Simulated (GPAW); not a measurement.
# Energy-loss spectra of As at finite momentum

What would EELS show for As at finite q? The cell comes from an older database entry, whose edges can differ from later determinations, mostly by under a per cent.

Method: DFT, PBE, plane-wave PAW (GPAW data sets), scalar-relativistic, RPA, finite momentum transfer, in GPAW 26.7.0.

The database entry behind the starting cell differs from later determinations by our own check (old inner coordinate), so it need not match the best structure at ambient conditions.

## (1) Starting point

The structure is trigonal, space group R-3m (No. 166). Conventional cell: a = 3.762 Å, b = 3.762 Å, c = 10.542 Å, α = 90.00°, β = 90.00°, γ = 120.00°. Nearest to As lie 3 As at 2.51 Å.

## (2) Ground state

First the ground state: is it a metal or has it a gap?

This step: DFT, PBE, plane-wave PAW (GPAW data sets), scalar-relativistic, ground state (GPAW 26.7.0).

The input, gs.py:

```python
from ase import Atoms
from ase.dft.bandgap import bandgap
from gpaw import GPAW, PW, FermiDirac

atoms = Atoms(['As', 'As'],
              cell=[[1.880796898681, 1.085878595728, 3.514061994505],
                    [-1.880796898681, 1.085878595728, 3.514061994505],
                    [0.000000000000, -2.171757191505, 3.514061994490]],
              scaled_positions=[[0.226000000000, 0.226000000000, 0.226000000000],
                                [0.774000000000, 0.774000000000, 0.774000000000]],
              pbc=[True, True, True])
atoms.calc = GPAW(mode=PW(450), xc='PBE', kpts={'size': (7, 7, 7), 'gamma': True},
                  occupations=FermiDirac(0.05), maxiter=150, txt='gs.txt')
print('energy (eV)', atoms.get_potential_energy())
print('Fermi level (eV)', atoms.calc.get_fermi_level())
print('valence electrons', atoms.calc.get_number_of_electrons())
print('gap (eV)', bandgap(atoms.calc, output=None)[0])
print('direct gap (eV)', bandgap(atoms.calc, direct=True, output=None)[0])
atoms.calc.write('gs.gpw')
```

Run with:

```bash
> OMP_NUM_THREADS=1 python gs.py
```

Numbers of over 12 decimals in the logs are rounded to 6 here.

The log of the run:

```text
__  _  _
 | _ |_)|_||  |
 |__||  | ||/\| - 26.7.0

Versions:
  Python: 3.12.14
  ASE:    3.29.0
  Numpy:  2.5.5
  Scipy:  1.18.1
  Libxc:  7.0.0

Input parameters:
  mode=PW(ecut=450.000000),
  kpts=MonkhorstPack(size=(7, 7, 7), gamma=True),
  maxiter=150,
  occupations=Occupations(name='fermi-dirac', width=0.05, fixmagmom=False),
  xc=XC(name='PBE')

Diagonalizing LCAO Hamiltonian
Converting LCAO to pw mode

       As
[...]
| band index |      eig [eV] | occ [0-2] |
|          0 |        -8.059 |     2.000 |
|          1 |         1.220 |     2.000 |
|          2 |         4.529 |     2.000 |
[...]
|          6 |         9.917 |     0.000 |
|          7 |         9.917 |     0.000 |

No gap
No difference between direct/indirect transitions

--- standard output ---
energy (eV) -9.325058
Fermi level (eV) 7.031188
valence electrons 10.0
gap (eV) 0.0
direct gap (eV) 0.0
[key lines of the parts left out:]
Converged in 7 steps
Free energy:      -9.326290
dipole moment: (-0.000000, 0.000000, -0.000024)  # |e|*Ang
```

Run time: 8 s. Hardware: 1 thread of Intel Xeon Platinum 8375C at 2.90GHz (Ice Lake), shared host; peak memory 0.14 GiB.

Numbers from this step:

| Quantity | Value |
| --- | --- |
| energy | -9.325 eV |
| Fermi energy | 7.031 eV |
| electrons | 10 |

There are states at the Fermi level within the smearing, so the occupations stay smeared.

## (3) Bands for the response

At the fixed density, many empty bands are solved on the mesh of the response, since the spectrum sums over them.

This step: DFT, PBE, plane-wave PAW (GPAW data sets), scalar-relativistic, bands at fixed density (GPAW 26.7.0).

The input, nscf.py:

```python
from ase.dft.bandgap import bandgap
from gpaw import GPAW, FermiDirac

calc = GPAW('gs.gpw').fixed_density(kpts={'size': (16, 16, 16), 'gamma': True}, nbands=34, convergence={'bands': 28},
                                    occupations=FermiDirac(0.05), txt='nscf.txt')
print('gap (eV)', bandgap(calc, output=None)[0])
print('direct gap (eV)', bandgap(calc, direct=True, output=None)[0])
print('top band over the Fermi level (eV)', min(calc.get_eigenvalues(kpt=k)[27] for k in range(len(calc.get_ibz_k_points()))) - calc.get_fermi_level())
calc.write('full.gpw', mode='all')
```

Run with:

```bash
> OMP_NUM_THREADS=1 python nscf.py
```

The log of the run:

```text
Diagonalizing LCAO Hamiltonian
Converting LCAO to pw mode
convergence criteria:
- Maximum integral of absolute [eigenst]ate change: 4e-08 eV^2 / valence electron
maximum number of iterations: 150

SCF iterations
|iter     |      energy | eigst |  dens |
|iter:   1||             | +3.44 |       |
|iter:   2||             | +1.82 |       |
|iter:   3||             | -0.10 |       |
[...]
|iter:   9||             | -6.45 |       |
|iter:  10||             | -7.10 |       |
|iter:  11||             | -7.64c|       |
SCF steps: 11
  __  _  _
 | _ |_)|_||  |
 |__||  | ||/\| - 26.7.0

Versions:
  Python: 3.12.14
  ASE:    3.29.0
  Numpy:  2.5.5
  Scipy:  1.18.1
  Libxc:  7.0.0

Input parameters:
  mode=PW(ecut=450.000000),
  convergence={'bands': 28},
  gpts=array([21, 21, 21]),
  kpts=MonkhorstPack(size=(16, 16, 16), gamma=True),
  maxiter=150,
  nbands=34,
  occupations=Occupations(name='fermi-dirac', width=0.05, fixmagmom=False),
  parallel={},
  xc=XC(name='PBE')

--- standard output ---
gap (eV) 0.0
direct gap (eV) 0.0
top band over the Fermi level (eV) 27.927047
```

Wall time 5.1 min (1 thread); peak memory 0.42 GiB.

## (4) Loss at finite momentum

The inverse dielectric function at finite momentum is what electrons and inelastic X-rays measure.

This step: DFT, PBE, plane-wave PAW (GPAW data sets), scalar-relativistic, RPA, finite momentum transfer (GPAW 26.7.0).

The input, eels.py:

```python
import numpy as np
from gpaw.response.df import DielectricFunction

df = DielectricFunction('full.gpw', frequencies={'type': 'nonlinear', 'domega0': 0.03, 'omega2': 8},
                        ecut=30,
                        eta=0.2,
                        nbands=28,
                        txt='df.txt')
for i, q_c in enumerate([[0.1250000000, 0.1250000000, 0.0000000000], [0.2500000000, 0.2500000000, 0.0000000000], [0.5000000000, 0.5000000000, 0.0000000000]]):
    df.get_eels_spectrum(xc='RPA', q_c=np.array(q_c), filename=f'eels_{i}.csv')
```

Run with:

```bash
> OMP_NUM_THREADS=1 python eels.py
```

The log of the run:

```text
Using integrator: PointIntegrator
NonLinearFrequencyDescriptor(from 0.000 to 48.339 eV, 461 points)
Nonperiodic BCs:  [False False False]
Using integrator: PointIntegrator
NonLinearFrequencyDescriptor(from 0.000 to 48.339 eV, 461 points)
Nonperiodic BCs:  [False False False]
Using integrator: PointIntegrator

Calculating chi0 body with:
    Ground state adapter containing:
    Number of spins: 1
    Number of kpoints: 4096
    Number of irreducible kpoints: 417
    Number of completely occupied states: 4
    Number of partially occupied states: 7

    Linear response parametrization:
    q_c: [0.125, 0.125, 0.0]
    Number of frequency points: 461
    Planewave cutoff: 30.0
    Number of bands: 28
    Number of planewaves: 15
    Broadening (eta): 0.2

Integrating chi0 body.

Symmetries of q_c:
    Direct symmetries (Uq -> q): 2
    Indirect symmetries (TUq -> q): 0
In total 2 allowed symmetries.

2176 groups of equivalent kpoints. 46.875% reduction.

Integral kind: spectral function
```

Elapsed: 3.7 min, on 1 thread; peak memory 0.21 GiB.

Numbers from this step:

* centre of weight of the strongest loss peak in the window: 19.63 eV

The momentum lies along (0.00, 0.85, 0.53); shown as far as the bands summed reach, 28 eV. The loss function −Im 1/ε(q,E) by energy loss; read off at these points:

| energy loss (eV) | q = 0.28 Å⁻¹ | q = 0.57 Å⁻¹ | q = 1.13 Å⁻¹ |
| --- | --- | --- | --- |
| 0.0 | 0 | 0 | 0 |
| 1.0 | 0.0172 | 0.0162 | 0.0165 |
| 2.0 | 0.0227 | 0.0334 | 0.0390 |
| 3.0 | 0.0335 | 0.0349 | 0.0608 |
| 4.0 | 0.0495 | 0.0496 | 0.0879 |
| 5.0 | 0.0702 | 0.0663 | 0.0886 |
| 6.0 | 0.0888 | 0.0809 | 0.0952 |
| 7.0 | 0.131 | 0.0961 | 0.101 |
| 8.0 | 0.198 | 0.156 | 0.121 |
| 9.0 | 0.253 | 0.235 | 0.138 |
| 10.0 | 0.284 | 0.261 | 0.210 |
| 11.0 | 0.350 | 0.291 | 0.195 |
| 12.0 | 0.466 | 0.344 | 0.236 |
| 13.0 | 0.597 | 0.421 | 0.273 |
| 14.0 | 0.842 | 0.518 | 0.324 |
| 15.0 | 1.14 | 0.680 | 0.360 |
| 16.0 | 1.60 | 0.947 | 0.418 |
| 17.0 | 2.01 | 1.17 | 0.492 |
| 18.0 | 2.10 | 1.61 | 0.589 |
| 19.0 | 2.80 | 2.38 | 0.630 |
| 19.6 | 3.02 | 2.93 | 0.697 |
| 20.0 | 2.90 | 3.17 | 0.753 |
| 21.0 | 2.76 | 3.45 | 0.991 |
| 22.0 | 2.04 | 2.83 | 1.21 |
| 23.0 | 1.33 | 1.78 | 1.65 |
| 24.0 | 0.817 | 1.02 | 2.05 |
| 25.0 | 0.542 | 0.698 | 2.36 |
| 25.8 | 0.441 | 0.525 | 2.46 |
| 26.0 | 0.420 | 0.482 | 2.45 |
| 27.0 | 0.324 | 0.368 | 1.79 |

The loss function −Im 1/ε(q,E) (q = 0.28 Å⁻¹) has its highest peak at 19.6 eV.

## (5) Loss with ALDA

ALDA on top of RPA lets exchange and correlation respond too.

This step: DFT, PBE, plane-wave PAW (GPAW data sets), scalar-relativistic, linear-response TDDFT with the ALDA kernel, finite momentum transfer (GPAW 26.7.0).

The input, eels.py:

```python
import numpy as np
from gpaw.response.df import DielectricFunction

df = DielectricFunction('full.gpw', frequencies={'type': 'nonlinear', 'domega0': 0.03, 'omega2': 8},
                        ecut=30,
                        eta=0.2,
                        nbands=28,
                        txt='df.txt')
for i, q_c in enumerate([[0.0000000000, 0.2500000000, 0.0000000000], [0.0000000000, 0.5000000000, 0.0000000000]]):
    df.get_eels_spectrum(xc='ALDA', q_c=np.array(q_c), filename=f'eels_{i}.csv')
```

Run with:

```bash
> OMP_NUM_THREADS=1 python eels.py
```

The log of the run:

```text
Using integrator: PointIntegrator
NonLinearFrequencyDescriptor(from 0.000 to 48.339 eV, 461 points)
Nonperiodic BCs:  [False False False]
Using integrator: PointIntegrator
NonLinearFrequencyDescriptor(from 0.000 to 48.339 eV, 461 points)
Nonperiodic BCs:  [False False False]
Using integrator: PointIntegrator

Calculating chi0 body with:
    Ground state adapter containing:
    Number of spins: 1
    Number of kpoints: 4096
    Number of irreducible kpoints: 417
    Number of completely occupied states: 4
    Number of partially occupied states: 7

    Linear response parametrization:
    q_c: [0.0, 0.25, 0.0]
    Number of frequency points: 461
    Planewave cutoff: 30.0
    Number of bands: 28
    Number of planewaves: 16
    Broadening (eta): 0.2

Integrating chi0 body.

Symmetries of q_c:
    Direct symmetries (Uq -> q): 2
    Indirect symmetries (TUq -> q): 0
In total 2 allowed symmetries.

2176 groups of equivalent kpoints. 46.875% reduction.

Integral kind: spectral function
```

Elapsed: 3.2 min, on 1 thread; peak memory 0.29 GiB.

Read-outs, printed or worked out from the files:

* centre of weight of the strongest loss peak in the window: 20.22 eV

The momentum lies along (-0.83, 0.48, 0.30); shown as far as the bands summed reach, 28 eV. The loss function −Im 1/ε(q,E) by energy loss; read off at these points:

| energy loss (eV) | q = 0.50 Å⁻¹ | q = 1.01 Å⁻¹ |
| --- | --- | --- |
| 0 | 0 | 0 |
| 1 | 0.00632 | 0.00361 |
| 2 | 0.0153 | 0.0203 |
| 3 | 0.0252 | 0.0388 |
| 4 | 0.0417 | 0.0618 |
| 5 | 0.0565 | 0.0983 |
| 6 | 0.0915 | 0.140 |
| 7 | 0.149 | 0.193 |
| 8 | 0.237 | 0.248 |
| 9 | 0.358 | 0.346 |
| 10 | 0.402 | 0.379 |
| 11 | 0.410 | 0.463 |
| 12 | 0.438 | 0.436 |
| 13 | 0.550 | 0.458 |
| 14 | 0.717 | 0.484 |
| 15 | 0.966 | 0.585 |
| 16 | 1.24 | 0.732 |
| 17 | 1.45 | 0.858 |
| 18 | 1.84 | 1.07 |
| 19 | 2.64 | 1.28 |
| 20 | 3.57 | 1.68 |
| 21 | 3.04 | 2.11 |
| 22 | 2.21 | 2.35 |
| 23 | 1.55 | 2.25 |
| 24 | 1.01 | 1.98 |
| 25 | 0.629 | 1.58 |
| 26 | 0.436 | 1.07 |
| 27 | 0.317 | 0.737 |

The loss function −Im 1/ε(q,E) (q = 0.50 Å⁻¹) has its highest peak at 19.9 eV.

## (6) Results

```json
{
  "centre of weight of the strongest loss peak in the window (loss at finite momentum, q = 0.28 per Å)": "19.6 eV",
  "centre of weight of the strongest loss peak in the window (loss with ALDA, q = 0.51 per Å)": "20.2 eV"
}
```

At q = 0.28 Å⁻¹ the loss function has distinct maxima near 19.6 eV. Heights and fine structure depend on the k-mesh and the broadening typed. The window ends at 28 eV, and stronger loss can lie above it. 

[Machine, clock and banner lines and Python warnings are left out of the logs.]

[Logs are printed without paths, hosts, clocks, repeated set-up lines and the standing remarks that a program may print on its own settings, such as how far it seeks lower states.]

[Hosts, paths, dates, database ids (printed as entryN), source tags and the programs' standing remarks are cut or masked in the printed files.]
